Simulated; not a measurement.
In doubt: masses and optical values from hybrid runs of this build are listed as unsure, which bears on the screening that GW takes from such a start.

Rows from a G0W0 calculation on CaTiO3 (Perovskite) (G0W0 on PBE0, plane waves, PAW; 4×2×4 mesh, 433 empty bands, screening to 90 eV), in eV. Spin-orbit coupling is left out.

```csv
row,k,band,start,Σx,Σc at the solution,Vxc
A,Γ,v3,7.561,-26.259,4.167,-22.794
B,Γ,v2,7.618,-26.318,4.184,-22.836
C,Γ,c2,12.322,-12.209,-5.748,-18.652
D,Γ,v1,7.652,-26.329,4.162,-22.877
E,Γ,c1,12.297,-12.438,-5.657,-18.788
F,Γ,c3,12.407,-12.369,-5.735,-18.798
```

Question: Work out each quasiparticle level and how far it moved.

The quasiparticle equation reads E = start + Σx + Σc(E) − Vxc.

```csv
row,E (eV),shift (eV)
A,8.263,+0.702
B,8.320,+0.702
C,13.017,+0.695
D,8.362,+0.710
E,12.991,+0.694
F,13.100,+0.694
```

The gap over the computed points goes from 4.65 eV to 4.63 eV.

Limits: not at the basis limit; coarse k mesh.

The run (G0W0, PBE0, CaTiO3, 20 atoms, k-mesh 4×2×4, cutoff 420 eV, 433 empty bands, screening cutoff 90 eV, contour deformation) took 74 s on 1 × NVIDIA H100 80GB HBM3 with 8 threads of AMD EPYC 7R13 (Zen 3), shared host.

[Paths, hosts, dates, memory and timing lines, banners, echoed tables and standing remarks are left out of the program output.]

[Logs are printed without paths, hosts, clocks, repeated set-up lines and the standing remarks that a program may print on its own settings, such as how far it seeks lower states.]

[Runs of the session that timed out or met a known fault of the program may be left out.]

[Cells called generated may have been cut or substituted from an entry of the Crystallography Open Database or the Materials Project.]

[Hosts, paths, dates, database ids (printed as entryN), source tags and the programs' standing remarks are cut or masked in the printed files.]
